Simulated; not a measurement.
# Hyperfine shifts in Li2MnP2O7 from spin-polarised DFT

How far does Mn shift the 7Li, 31P and 17O resonances of Li2MnP2O7 at 340 K?

Main program and level: unnamed code; DFT, PBEsol+U, plane-wave PAW, default files (PAW set soft_2), collinear spin, scalar-relativistic.

## 1. The structure

Symmetry: P-42_1m, No. 113, tetragonal system. The conventional cell has a = 7.834 Å, b = 7.834 Å, c = 5.121 Å, α = 90.00°, β = 90.00°, γ = 90.00°. Nearest to Mn lie 4 O at 2.08 Å. Nearest to P lie 4 O at 1.50 to 1.61 Å. Nearest to O lie 1 P at 1.55 Å and 1 Mn at 2.08 Å and 1 Li at 2.12 Å. O has 1 P at 1.50 Å and 1 Li at 1.87 Å nearest. O has 2 P at 1.61 Å nearest. Li has 3 O at 1.87 to 2.12 Å nearest. Farther neighbours and most contacts between anions are not listed.

The cell is a computed entry of the Materials Project; it need not be the form that is stable at ambient conditions. The atoms were relaxed beforehand at this level of theory at fixed cell, with all moments parallel.

## 2. Saturated spin state

The hyperfine field is read from the state with all Mn moments parallel, which stands for the saturated paramagnet. A Hubbard U holds the open shell closer to the ion than the plain functional does, which changes how much spin reaches the ligands.

The input, input.yaml:

```yaml
crystal:
  lattice:
    - [7.8339670002, 0.0, 0.0]
    - [0.0, 7.8339670002, 0.0]
    - [0.0, 0.0, 5.1209185001]
  atoms:
    - { symbol: Mn, position: [0.0, 0.0, 0.0], spin: 5.0 }
    - { symbol: Mn, position: [0.5, 0.5, 0.0], spin: 5.0 }
    - { symbol: P, position: [0.8598111542, 0.3598111542, 0.8963707307] }
    - { symbol: P, position: [0.3598111542, 0.1401888458, 0.1036292693] }
    - { symbol: P, position: [0.6401888458, 0.8598111542, 0.1036292693] }
    - { symbol: P, position: [0.1401888458, 0.6401888458, 0.8963707307] }
    - { symbol: O, position: [0.6962764585, 0.4207771146, 0.7555265789] }
    - { symbol: O, position: [0.4207771146, 0.3037235415, 0.2444734211] }
    - { symbol: O, position: [0.9207771146, 0.1962764585, 0.7555265789] }
    - { symbol: O, position: [0.1962764585, 0.0792228854, 0.2444734211] }
    - { symbol: O, position: [0.8037235415, 0.9207771146, 0.2444734211] }
    - { symbol: O, position: [0.0792228854, 0.8037235415, 0.7555265789] }
    - { symbol: O, position: [0.5792228854, 0.6962764585, 0.2444734211] }
    - { symbol: O, position: [0.3037235415, 0.5792228854, 0.7555265789] }
    - { symbol: O, position: [0.8442828845, 0.3442828845, 0.1876028165] }
    - { symbol: O, position: [0.3442828845, 0.1557171155, 0.8123971835] }
    - { symbol: O, position: [0.6557171155, 0.8442828845, 0.8123971835] }
    - { symbol: O, position: [0.1557171155, 0.6557171155, 0.1876028165] }
    - { symbol: O, position: [0.5, 0.0, 0.1862727252] }
    - { symbol: O, position: [0.0, 0.5, 0.8137272748] }
    - { symbol: Li, position: [0.2338744924, 0.2661255076, 0.5369669729] }
    - { symbol: Li, position: [0.7338744924, 0.2338744924, 0.4630330271] }
    - { symbol: Li, position: [0.2661255076, 0.7661255076, 0.4630330271] }
    - { symbol: Li, position: [0.7661255076, 0.7338744924, 0.5369669729] }
magnetization:
  spin_polarized: true
kpoints:
  mp_grid: { grid: [3, 3, 4] }
scf:
  lower_state_search: "off"
  occupations: { method: fermi_dirac, width: 0.02 }
hamiltonian:
  xc: pbesol
  hubbard: [{ species: Mn, l: d, u_eff: 3.9 }]
output:
  efg:
    contact_densities: true
    quadrupole_moments_barn: { Mn: 0.33, O: -0.02558, Li: -0.0401 }
  forces: false
  write_density: true
  write_potential: true
  elf: true
  volumetric_format: npy
```

The run is started by

```console
$ dft run input.yaml --threads 4 --pin off --max-ram 16384MiB --backend cpu --events-out ev --progress --plain --runs-dir out
```

Numbers of over 12 decimals in the logs are rounded to 6 here.

The program printed:

```text
[a pick of lines, long numbers rounded; other set-up, energy and force rows are left out]
Functional definition: PBEsol
Crystal: 24 atoms, lattice volume = 314.276 Å³
Basis set: ecut = 420 eV, 6169 PW (Γ)
Symmetry: 8 space group operations
Magnetic group: BNS 113.267 (UNI 927), of the structure as read, at distance tolerance 6.8e-5 Å
k-points: 9 of 36 (time reversal used)
Functional: x = pbesol(κ = 0.804, μ = 0.123457), c = pbesol(β = 0.046)
SCF iter   1: F=—  HF=-19407.015416 eV  |F-HF|=—  |Δ(HF+E_count)|=         —  Δρ=3.02e-1 (↑8.96e-2 ↓3.02e-1)  dr2=6.11e2  dr2_m=4.03e1  M=2.000 μB ∫|m|=2.482 μB  β_m=0.30  ethr=3.10e-3  ⟨swp⟩=7.1  Hψ=8417  notcnv=0  defer=114
preconditioner: auto → Kerker (q_TF=auto, 2.401 Å⁻¹)  [metal: Δε(μ)=0.031 eV  Ē_g=15.068 eV  σ=0.020 eV  W_gap=0.35  n_scr=66 (ndim 8)  ℏωp=23.1 eV  f_vac=0.024  D(μ)=7.49/eV (n_scr^D=46)]
SCF iter   2: F=—  HF=-19385.111989 eV  |F-HF|=—  |Δ(HF+E_count)|=    2.19e1  Δρ=6.58e-2 (↑6.58e-2 ↓5.68e-2)  dr2=3.23e1  dr2_m=2.28e-1  M=10.000 μB ∫|m|=10.012 μB  β_m=0.30  ethr=3.10e-3  ⟨swp⟩=5.3  Hψ=5372  notcnv=0  defer=358
preconditioner: auto → Resta (q_TF=auto, 2.401 Å⁻¹)  ε∞=3.1  [insulator: Δε(μ)=3.138 eV  Ē_g=15.842 eV  σ=0.020 eV  W_gap=1.00  n_scr=66 (ndim 8)  ℏωp=23.1 eV  f_vac=0.017  D(μ)=0.00/eV (n_scr^D=0)  ε∞_Penn≈3.1]
SCF iter   3: F=—  HF=-19377.318384 eV  |F-HF|=—  |Δ(HF+E_count)|=    7.79e0  Δρ=3.28e-2 (↑3.17e-2 ↓3.28e-2)  dr2=8.92e0  dr2_m=6.37e-2  M=10.000 μB ∫|m|=10.012 μB  β_m=0.30  ethr=3.10e-3  ⟨swp⟩=3.3  Hψ=3693  notcnv=0  defer=365
SCF iter   4: F=—  HF=-19375.676043 eV  |F-HF|=—  |Δ(HF+E_count)|=    1.64e0  Δρ=1.94e-2 (↑1.58e-2 ↓1.94e-2)  dr2=2.50e0  dr2_m=9.07e-2  M=10.000 μB ∫|m|=10.010 μB  β_m=0.44  ethr=3.10e-3  ⟨swp⟩=2.7  Hψ=3614  notcnv=0  defer=371
SCF iter   5: F=—  HF=-19375.762398 eV  |F-HF|=—  |Δ(HF+E_count)|=   8.64e-2  Δρ=7.87e-3 (↑6.59e-3 ↓7.87e-3)  dr2=4.19e-1  dr2_m=3.30e-2  M=10.000 μB ∫|m|=10.015 μB  β_m=0.67  ethr=1.71e-3  ⟨swp⟩=3.2  Hψ=3149  notcnv=0  defer=370
SCF iter   6: F=—  HF=-19375.917418 eV  |F-HF|=—  |Δ(HF+E_count)|=   1.55e-1  Δρ=1.48e-3 (↑1.48e-3 ↓1.15e-3)  dr2=2.08e-2  dr2_m=2.74e-4  M=10.000 μB ∫|m|=10.024 μB  β_m=0.76  ethr=2.87e-4  ⟨swp⟩=4.6  Hψ=3266  notcnv=0  defer=367
SCF iter   7: F=—  HF=-19375.929423 eV  |F-HF|=—  |Δ(HF+E_count)|=   1.20e-2  Δρ=9.59e-4 (↑9.32e-4 ↓9.59e-4)  dr2=1.01e-2  dr2_m=1.59e-5  M=10.000 μB ∫|m|=10.024 μB  β_m=0.68  ethr=1.43e-5  ⟨swp⟩=3.9  Hψ=3171  notcnv=0  defer=367
SCF iter   8: F=—  HF=-19375.930293 eV  |F-HF|=—  |Δ(HF+E_count)|=   8.69e-4  Δρ=2.79e-4 (↑2.79e-4 ↓2.64e-4)  dr2=1.23e-3  dr2_m=2.22e-6  M=10.000 μB ∫|m|=10.024 μB  β_m=0.84  ethr=6.93e-6  ⟨swp⟩=2.4  Hψ=2647  notcnv=0  defer=367
SCF iter   9: F=—  HF=-19375.932197 eV  |F-HF|=—  |Δ(HF+E_count)|=   1.90e-3  Δρ=2.05e-4 (↑2.05e-4 ↓1.35e-4)  dr2=2.39e-4  dr2_m=1.28e-5  M=10.000 μB ∫|m|=10.024 μB  β_m=0.71  ethr=8.41e-7  ⟨swp⟩=3.1  Hψ=2664  notcnv=0  defer=367
SCF iter  10: F=—  HF=-19375.932241 eV  |F-HF|=—  |Δ(HF+E_count)|=   4.46e-5  Δρ=4.46e-5 (↑4.46e-5 ↓3.88e-5)  dr2=2.08e-5  dr2_m=2.93e-7  M=10.000 μB ∫|m|=10.023 μB  β_m=0.73  ethr=1.63e-7  ⟨swp⟩=2.4  Hψ=2898  notcnv=0  defer=367
SCF iter  11: F=—  HF=-19375.932618 eV  |F-HF|=—  |Δ(HF+E_count)|=   3.76e-4  Δρ=1.79e-5 (↑1.79e-5 ↓1.44e-5)  dr2=3.44e-6  dr2_m=7.32e-8  M=10.000 μB ∫|m|=10.023 μB  β_m=0.86  ethr=1.42e-8  ⟨swp⟩=2.6  Hψ=2759  notcnv=0  defer=367
SCF iter  12: F=—  HF=-19375.932623 eV  |F-HF|=—  |Δ(HF+E_count)|=   5.59e-6  Δρ=1.61e-5 (↑1.61e-5 ↓1.41e-5)  dr2=2.12e-6  dr2_m=2.71e-8  M=10.000 μB ∫|m|=10.023 μB  β_m=0.74  ethr=2.36e-9  ⟨swp⟩=2.7  Hψ=2635  notcnv=0  defer=367
SCF iter  13: F=—  HF=-19375.932624 eV  |F-HF|=—  |Δ(HF+E_count)|=   2.29e-7  Δρ=3.76e-6 (↑3.76e-6 ↓3.71e-6)  dr2=1.75e-7  dr2_m=9.09e-11  M=10.000 μB ∫|m|=10.023 μB  β_m=0.73  ethr=1.45e-9  ⟨swp⟩=2.2  Hψ=2597  notcnv=0  defer=367
SCF iter  14: F=-19375.932624 eV  HF=-19375.932624 eV  |F-HF|=1.42e-8  |Δ(HF+E_count)|=   1.67e-7  Δρ=2.13e-6 (↑2.13e-6 ↓8.74e-7)  dr2=1.84e-8  dr2_m=2.10e-9  M=10.000 μB ∫|m|=10.023 μB  ethr=6.85e-11  ⟨swp⟩=15.7  Hψ=10753  notcnv=0
SCF 1 converged in 14 iterations: F = -19375.932624 eV  dr2 = 1.84e-8
SCF converged after 14 iterations
Magnetization: 10.0000 μB (78.0000 up, 68.0000 down)
Absolute magnetization: 10.0248 μB (∫|ρ↑−ρ↓|, with the PAW one-centre terms)
Per-site moments (μB) at R_I (Å): [(4.124598, 0.857047), (4.124598, 0.857047), (0.00315951, 0.619272), (0.00315951, 0.619272), (0.00315951, 0.619272), (0.00315951, 0.619272), (0.017617, 0.637655), (0.017617, 0.637655), (0.017617, 0.637655), (0.017617, 0.637655), (0.017617, 0.637655), (0.017617, 0.637655), (0.017617, 0.637655), (0.017617, 0.637655), (0.00591014, 0.619272), (0.00591014, 0.619272), (0.00591014, 0.619272), (0.00591014, 0.619272), (0.0019312, 0.664028), (0.0019312, 0.664028), (0.00054427, 0.770129), (0.00054427, 0.770129), (0.00054427, 0.770129), (0.00054427, 0.770129)]
Free energy (F): -19375.932624 eV
Fermi energy:    5.115807 eV
--- PAW observables at the nuclei: V_zz in 10²¹ V/m², potentials from the cell's mean, atoms counted from 1 ---
  atom   1  Mn V_zz =    +0.060512   η = 0.0000   by run symmetry: allowed   C_q = +0.4829 MHz
[...]
atom   6  P  V_zz =    +5.568077   η = 0.4159   by run symmetry: allowed
            electrostatic potential = -1487.224023 V   contact ρ = 15950.115231 e/Å³   contact ρ_s (e/Å³): all electrons +0.213788, valence +0.209416
  atom   7  O  V_zz =    +7.794882   η = 0.3543   by run symmetry: allowed   C_q = -4.8213 MHz
            electrostatic potential = -618.305992 V   contact ρ = 2142.820950 e/Å³   contact ρ_s (e/Å³): all electrons +0.234921, valence +0.266998
  atom   8  O  V_zz =    +7.794882   η = 0.3543   by run symmetry: allowed   C_q = -4.8213 MHz
            electrostatic potential = -618.305992 V   contact ρ = 2142.820950 e/Å³   contact ρ_s (e/Å³): all electrons +0.234921, valence +0.266998
  atom   9  O  V_zz =    +7.794882   η = 0.3543   by run symmetry: allowed   C_q = -4.8213 MHz
            electrostatic potential = -618.305992 V   contact ρ = 2142.820950 e/Å³   contact ρ_s (e/Å³): all electrons +0.234921, valence +0.266998
  atom  10  O  V_zz =    +7.794882   η = 0.3543   by run symmetry: allowed   C_q = -4.8213 MHz
            electrostatic potential = -618.305992 V   contact ρ = 2142.820950 e/Å³   contact ρ_s (e/Å³): all electrons +0.234921, valence +0.266998
  atom  11  O  V_zz =    +7.794882   η = 0.3543   by run symmetry: allowed   C_q = -4.8213 MHz
            electrostatic potential = -618.305992 V   contact ρ = 2142.820950 e/Å³   contact ρ_s (e/Å³): all electrons +0.234921, valence +0.266998
  atom  12  O  V_zz =    +7.794882   η = 0.3543   by run symmetry: allowed   C_q = -4.8213 MHz
            electrostatic potential = -618.305992 V   contact ρ = 2142.820950 e/Å³   contact ρ_s (e/Å³): all electrons +0.234921, valence +0.266998
  atom  13  O  V_zz =    +7.794882   η = 0.3543   by run symmetry: allowed   C_q = -4.8213 MHz
            electrostatic potential = -618.305992 V   contact ρ = 2142.820950 e/Å³   contact ρ_s (e/Å³): all electrons +0.234921, valence +0.266998
  atom  14  O  V_zz =    +7.794882   η = 0.3543   by run symmetry: allowed   C_q = -4.8213 MHz
            electrostatic potential = -618.305992 V   contact ρ = 2142.820950 e/Å³   contact ρ_s (e/Å³): all electrons +0.234921, valence +0.266998
  atom  15  O  V_zz =    +7.637329   η = 0.0047   by run symmetry: allowed   C_q = -4.7239 MHz
            electrostatic potential = -618.824732 V   contact ρ = 2143.255128 e/Å³   contact ρ_s (e/Å³): all electrons +0.053875, valence +0.065494
  atom  16  O  V_zz =    +7.637329   η = 0.0047   by run symmetry: allowed   C_q = -4.7239 MHz
            electrostatic potential = -618.824732 V   contact ρ = 2143.255128 e/Å³   contact ρ_s (e/Å³): all electrons +0.053875, valence +0.065494
  atom  17  O  V_zz =    +7.637329   η = 0.0047   by run symmetry: allowed   C_q = -4.7239 MHz
            electrostatic potential = -618.824732 V   contact ρ = 2143.255128 e/Å³   contact ρ_s (e/Å³): all electrons +0.053875, valence +0.065494
  atom  18  O  V_zz =    +7.637329   η = 0.0047   by run symmetry: allowed   C_q = -4.7239 MHz
            electrostatic potential = -618.824732 V   contact ρ = 2143.255128 e/Å³   contact ρ_s (e/Å³): all electrons +0.053875, valence +0.065494
  atom  19  O  V_zz =   +13.977386   η = 0.1694   by run symmetry: allowed   C_q = -8.6453 MHz
            electrostatic potential = -617.100808 V   contact ρ = 2140.504409 e/Å³   contact ρ_s (e/Å³): all electrons +0.069363, valence +0.070799
  atom  20  O  V_zz =   +13.977386   η = 0.1694   by run symmetry: allowed   C_q = -8.6453 MHz
            electrostatic potential = -617.100808 V   contact ρ = 2140.504409 e/Å³   contact ρ_s (e/Å³): all electrons +0.069363, valence +0.070799
  atom  21  Li V_zz =    -0.139026   η = 0.8858   by run symmetry: allowed   C_q = +0.1348 MHz
            electrostatic potential = -166.029866 V   contact ρ = 92.855825 e/Å³   contact ρ_s (e/Å³): all electrons +0.003893, valence +0.003890
  atom  22  Li V_zz =    -0.139026   η = 0.8858   by run symmetry: allowed   C_q = +0.1348 MHz
            electrostatic potential = -166.029866 V   contact ρ = 92.855825 e/Å³   contact ρ_s (e/Å³): all electrons +0.003893, valence +0.003890
  atom  23  Li V_zz =    -0.139026   η = 0.8858   by run symmetry: allowed   C_q = +0.1348 MHz
            electrostatic potential = -166.029866 V   contact ρ = 92.855825 e/Å³   contact ρ_s (e/Å³): all electrons +0.003893, valence +0.003890
  atom  24  Li V_zz =    -0.139026   η = 0.8858   by run symmetry: allowed   C_q = +0.1348 MHz
            electrostatic potential = -166.029866 V   contact ρ = 92.855825 e/Å³   contact ρ_s (e/Å³): all electrons +0.003893, valence +0.003890
--- Band table (eV; the first three rows and the last of 18) ---
  k-point 0 ↑: bands = ["-76.4076", "-76.4076", "-45.2945", "-45.2945", "-45.2945", "-45.2945", "-45.2837", "-45.2837", "-39.9153", "-39.9150", "-39.9150", "-39.9147", "-18.2420", "-18.1892", "-16.9923", "-16.9923", "-15.7152", "-15.6412", "-14.9679", "-14.8806", "-14.8806", "-14.8297", "-14.7355", "-14.6759", "-14.6647", "-14.6647", "-7.2111", "-7.2111", "-4.2176", "-3.7048", "-3.0986", "-3.0986", "-2.9017", "-2.880 [...]
  k-point 1 ↑: bands = ["-76.4076", "-76.4076", "-45.2945", "-45.2945", "-45.2945", "-45.2945", "-45.2837", "-45.2837", "-39.9153", "-39.9150", "-39.9150", "-39.9147", "-18.2336", "-18.1836", "-16.9805", "-16.9805", "-15.7057", "-15.6412", "-14.9509", "-14.8800", "-14.8800", "-14.8441", "-14.7654", "-14.6973", "-14.6889", "-14.6889", "-7.2177", "-7.2177", "-4.1292", "-3.7448", "-3.0932", "-3.0932", "-2.7509", "-2.706 [...]
  k-point 2 ↑: bands = ["-76.4076", "-76.4076", "-45.2945", "-45.2945", "-45.2945", "-45.2945", "-45.2837", "-45.2837", "-39.9153", "-39.9150", "-39.9150", "-39.9146", "-18.2250", "-18.1781", "-16.9686", "-16.9686", "-15.6946", "-15.6425", "-14.9265", "-14.8795", "-14.8795", "-14.8658", "-14.7949", "-14.7195", "-14.7133", "-14.7133", "-7.2240", "-7.2240", "-3.9865", "-3.8471", "-3.0959", "-3.0959", "-2.5927", "-2.592 [...]
  k-point 8 ↓: bands = ["-71.4221", "-71.4221", "-40.4010", "-40.4010", "-40.4009", "-40.4009", "-40.3786", "-40.3786", "-39.9139", "-39.9138", "-39.9137", "-39.9136", "-18.1792", "-18.1655", "-16.9371", "-16.9365", "-15.6258", "-15.6084", "-14.8500", "-14.8374", "-14.7819", "-14.7741", "-14.7377", "-14.7217", "-14.6813", "-14.6798", "-7.2076", "-7.2076", "-3.6086", "-3.5811", "-2.9484", "-2.9294", "-2.4859", "-2.467 [...]
Occupation matrices written to <dir>
```

It took 19 s on 4 threads of Intel Xeon Platinum 8488C (Sapphire Rapids), shared host; peak memory 1.3 GiB; 69 s of CPU time.

The cell holds 10.00 μB on 2 Mn, so S = 2.50. The contact field is B = (2μ₀/3) μB ρ_s, 7.769 T for 1 e/Å³, and A_iso = γB/(2πS) sums over all ions. The valence part leaves out the polarisation of the shells that the files keep in the core (H has none; for Li and Na most or all inner electrons count as valence):

| site | atom | atoms in cell | links to Mn | field (T) | valence part (T) | A_iso (MHz) |
| --- | --- | --- | --- | --- | --- | --- |
| Li | 21 | 4 | 2 Mn through links of 137° (2) | 0.0302 | 0.0302 | 0.200 |
| P | 3 | 4 | 2 Mn through links of 115° (2) | 1.66 | 1.63 | 11.5 |
| O(1) | 7 | 8 | bonded to 1 Mn at 2.08 Å | 1.83 | 2.07 | -4.22 |
| O(2) | 15 | 4 | nearest Mn at 3.11 Å | 0.419 | 0.509 | -0.967 |
| O(3) | 19 | 2 | no Mn within 3.2 Å | 0.539 | 0.550 | -1.24 |

Spin density in the ac plane at fractional y = 0.000, with atoms of Mn and O within 0.2 Å of it.

Ten even steps from '_' (0.0 e/Å³) to '@' (7.8 e/Å³), each cell a mean:
```
**::____________________________________..==
..________________________________________..
____________________________________________
____________________________________________
____________________________________________
____________________________________________
____________________________________________
____________________________________________
____________________________________________
____________________________________________
____________________________________________
____________________________________________
--..______________________________________::
@@--____________________________________..**
```
Columns run along a (7.8 Å), rows up along c (5.1 Å). Atoms in or near the plane, at fractional coordinates: Mn at (0.00, 0.00), O at (0.50, 0.19).

(Part 1 of 2 ends here.)

[Logs are printed without paths, hosts, clocks, repeated set-up lines and the standing remarks that a program may print on its own settings, such as how far it seeks lower states.]

[Hosts, paths, dates, database ids (printed as entryN), source tags and the programs' standing remarks are cut or masked in the printed files.]
